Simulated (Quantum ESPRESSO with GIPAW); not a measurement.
# From a shielding tensor to span, skew and asymmetry: 19F in RbMgF3

A GIPAW calculation (PBEsol, plane-wave PAW, Quantum ESPRESSO with GIPAW in a patched development version; no macroscopic shape term) gives this shielding tensor, in ppm and Cartesian axes, for one F site of RbMgF3 (atom 3; bound to Mg2Rb4; site symmetry 4/mmm):

```
    309.92        0.00        0.00
      0.00      309.92        0.00
      0.00        0.00      295.00
```

The cell is the Pm-3m form of a database entry, atoms relaxed, static and at 0 K.

Reference lines, from the same functional and files: 19F: δ = (90.6 − σ) / 1.258, zero at CFCl3, fitted to 14 measured values, from BaF2, BaLiF3, CdF2, InF3, K3YF6, KF, LiF, MgF2 and NaF and others, with a scatter of 7.1 ppm r.m.s. (CaF2 and ScF3 fall off this line, as semilocal functionals put their cations' empty d or f shells too low, and are left out), on σ without the shape term. Kinds of site that fitted badly were split off after the misses were seen, so the scatter is that of the points kept.

**Task.** Find the isotropic shielding, the principal values, span and skew, and the reduced anisotropy and asymmetry, and turn them into shifts.

1. The isotropic value is a third of the trace: (309.92 + 309.92 + 295.00) / 3 = 304.9 ppm.

2. Line positions depend to first order on the symmetric part alone, (σ + σᵀ)/2, which here differs from the tensor by rounding at most. Less the isotropic value it is

```
      4.97        0.00        0.00
      0.00        4.97        0.00
      0.00        0.00       -9.95
```

3. For this traceless matrix D, let p = tr(D²)/6 = 24.73 and q = det(D)/2 = -123.0. With φ = arccos(q / p^(3/2)) / 3 = 60.00°, the eigenvalues are 2√p cos(φ + 120°·m): 5.0, 5.0 and -9.9. So σ11 = 295.0, σ22 = 309.9 and σ33 = 309.9 ppm.

4. Span Ω = σ33 − σ11 = 14.9 ppm. Skew κ = 3(σ_iso − σ22)/Ω = -1.00.

5. In the Haeberlen order, zz is the value farthest from σ_iso (295.0), yy the nearest (309.9). The reduced anisotropy is σ_zz − σ_iso = -9.9 ppm and η = (σ_yy − σ_xx)/(σ_zz − σ_iso) = 0.00. η = 0 and κ = ±1 follow from the axis through the site.

6. On the shift scale δ = (90.6 − σ) / 1.258: δ_iso = -170.5 ppm, δ11 = -162.6, δ22 = -174.4, δ33 = -174.4 ppm. From the shielding alone, a static powder pattern of a rigid site has its edges at δ11 and δ33 and its peak at δ22; dipolar couplings among these abundant spins would blur it. The line's scatter, 7.1 ppm, is the least error to expect on δ_iso. The slope was fitted to isotropic values, so its use on principal values is an assumption.

Measured cost of this study's runs, whether or not they are used above (PBEsol, RbMgF3, 5 atoms, k-mesh 4×4×4, cutoff 65 Ry), all on 4 MPI ranks of Arm Neoverse V1, shared host:

| program | run | wall time |
| --- | --- | --- |
| Quantum ESPRESSO | SCF | 8.6 s |
| Quantum ESPRESSO's gipaw.x | NMR shieldings | 36 s |

Each time is that of one step. Some steps read the files of earlier runs, which need not all be listed here.

[Banner, clock, file and message-heading lines were taken out of the pw.x and gipaw.x logs.]

[Logs are printed without paths, hosts, clocks, repeated set-up lines and the standing remarks that a program may print on its own settings, such as how far it seeks lower states.]

[Hosts, paths, dates, database ids (printed as entryN), source tags and the programs' standing remarks are cut or masked in the printed files.]

[This study's Quantum ESPRESSO runs used a patched development version (8.0dev).]
